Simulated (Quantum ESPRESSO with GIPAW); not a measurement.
# From a shielding tensor to span, skew and asymmetry: 17O in SnO2 (Cassiterite)

A GIPAW calculation (PBEsol, plane-wave PAW, Quantum ESPRESSO with GIPAW in a patched development version; no macroscopic shape term) gives this shielding tensor, in ppm and Cartesian axes, for one O site of SnO2 (Cassiterite) (atom 3; bound to Sn3; site symmetry m2m):

```
    102.11      -48.53        0.00
    -48.53      102.11        0.00
      0.00        0.00      118.38
```

The cell is the P4_2/mnm form of a database entry, atoms relaxed, static and at 0 K, with no spin-orbit coupling beside its heavy atoms.

**Task.** Find the isotropic shielding, the principal values, span and skew, and the reduced anisotropy and asymmetry.

1. The isotropic value is a third of the trace: (102.11 + 102.11 + 118.38) / 3 = 107.5 ppm.

2. Line positions depend to first order on the symmetric part alone, (σ + σᵀ)/2, which here differs from the tensor by rounding at most. Less the isotropic value it is

```
     -5.42      -48.53        0.00
    -48.53       -5.42        0.00
      0.00        0.00       10.85
```

3. For this traceless matrix D, let p = tr(D²)/6 = 814.5 and q = det(D)/2 = -12613. With φ = arccos(q / p^(3/2)) / 3 = 40.95°, the eigenvalues are 2√p cos(φ + 120°·m): 43.1, 10.8 and -54.0. So σ11 = 53.6, σ22 = 118.4 and σ33 = 150.6 ppm.

4. Span Ω = σ33 − σ11 = 97.1 ppm. Skew κ = 3(σ_iso − σ22)/Ω = -0.34.

5. In the Haeberlen order, zz is the value farthest from σ_iso (53.6), yy the nearest (118.4). The reduced anisotropy is σ_zz − σ_iso = -54.0 ppm and η = (σ_yy − σ_xx)/(σ_zz − σ_iso) = 0.60.

6. From the shielding alone, a static powder pattern of a rigid site is 97.1 ppm wide, with its peak 32.3 ppm from the most shielded edge; the quadrupolar coupling of this nucleus reshapes it and can swamp it.

Wall times in the study that this comes from, which may hold more runs than are used here (PBEsol, SnO2, 6 atoms, k-mesh 9×9×14, cutoff 55 Ry), all on 4 MPI ranks of Arm Neoverse V2, shared host:

| program | run | wall time |
| --- | --- | --- |
| Quantum ESPRESSO's pw.x | SCF | 2.9 min |
| Quantum ESPRESSO's gipaw.x | NMR shieldings | 24 min |

Each time is that of one step. Some steps read the files of earlier runs, which need not all be listed here.

[Banner, clock, file and message-heading lines were taken out of the pw.x and gipaw.x logs.]

[Logs are printed without paths, hosts, clocks, repeated set-up lines and the standing remarks that a program may print on its own settings, such as how far it seeks lower states.]

[Hosts, paths, dates, database ids (printed as entryN), source tags and the programs' standing remarks are cut or masked in the printed files.]

[This study's Quantum ESPRESSO runs used a patched development version (8.0dev).]
